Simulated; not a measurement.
An input for the program (SrHfO3 (Pm-3m)):

```yaml
crystal:
  lattice:
    - [4.1138, 0.0, 0.0]
    - [0.0, 4.1138, 0.0]
    - [0.0, 0.0, 4.1138]
  atoms:
    - { symbol: Sr, position: [0.5, 0.5, 0.5] }
    - { symbol: Hf, position: [0.0, 0.0, 0.0] }
    - { symbol: O, position: [0.5, 0.0, 0.0] }
    - { symbol: O, position: [0.0, 0.5, 0.0] }
    - { symbol: O, position: [0.0, 0.0, 0.5] }
kpoints:
  mp_grid: { grid: [4, 4, 4] }
hamiltonian:
  xc: lda
  pseudopotentials: { kind: paw, source: dft }
scf:
  occupations: { method: fixed }
gw:
  n_empty_bands: 256
  ecut_chi: 138
  qp_bands: [v2, c2]
  qp_kpoints: band_edges
  screening: { model: contour_deformation }
```

```sh
dft run input.yaml --threads 3 --pin off --max-ram 92160MiB --backend cuda --events-out ev --progress --plain --runs-dir out --devices 1 --max-vram 13GiB
```

How long will it take on 1 × NVIDIA H100 80GB HBM3 (shared by 6 runs) with 3 threads of AMD EPYC 7R13 (Zen 3), shared host, and how much memory?

It took 30 s; on shared hardware allow 15 s to 60 s. Peak host memory was 1.4 GiB. The sizes that set the cost: 4457 plane waves a state, 10 irreducible k points, 283 bands summed, 251 plane waves in the screening and 9 SCF cycles.

The screening grows as filled bands × empty bands × pairs of k points, times the square of the screening basis for the matrix.

[Paths, hosts, dates, memory and timing lines, banners, echoed tables and standing remarks are left out of the program output.]

[Logs are printed without paths, hosts, clocks, repeated set-up lines and the standing remarks that a program may print on its own settings, such as how far it seeks lower states.]

[Runs of the session that timed out or met a known fault of the program may be left out.]

[Cells called generated may have been cut or substituted from an entry of the Crystallography Open Database or the Materials Project.]

[Hosts, paths, dates, database ids (printed as entryN), source tags and the programs' standing remarks are cut or masked in the printed files.]
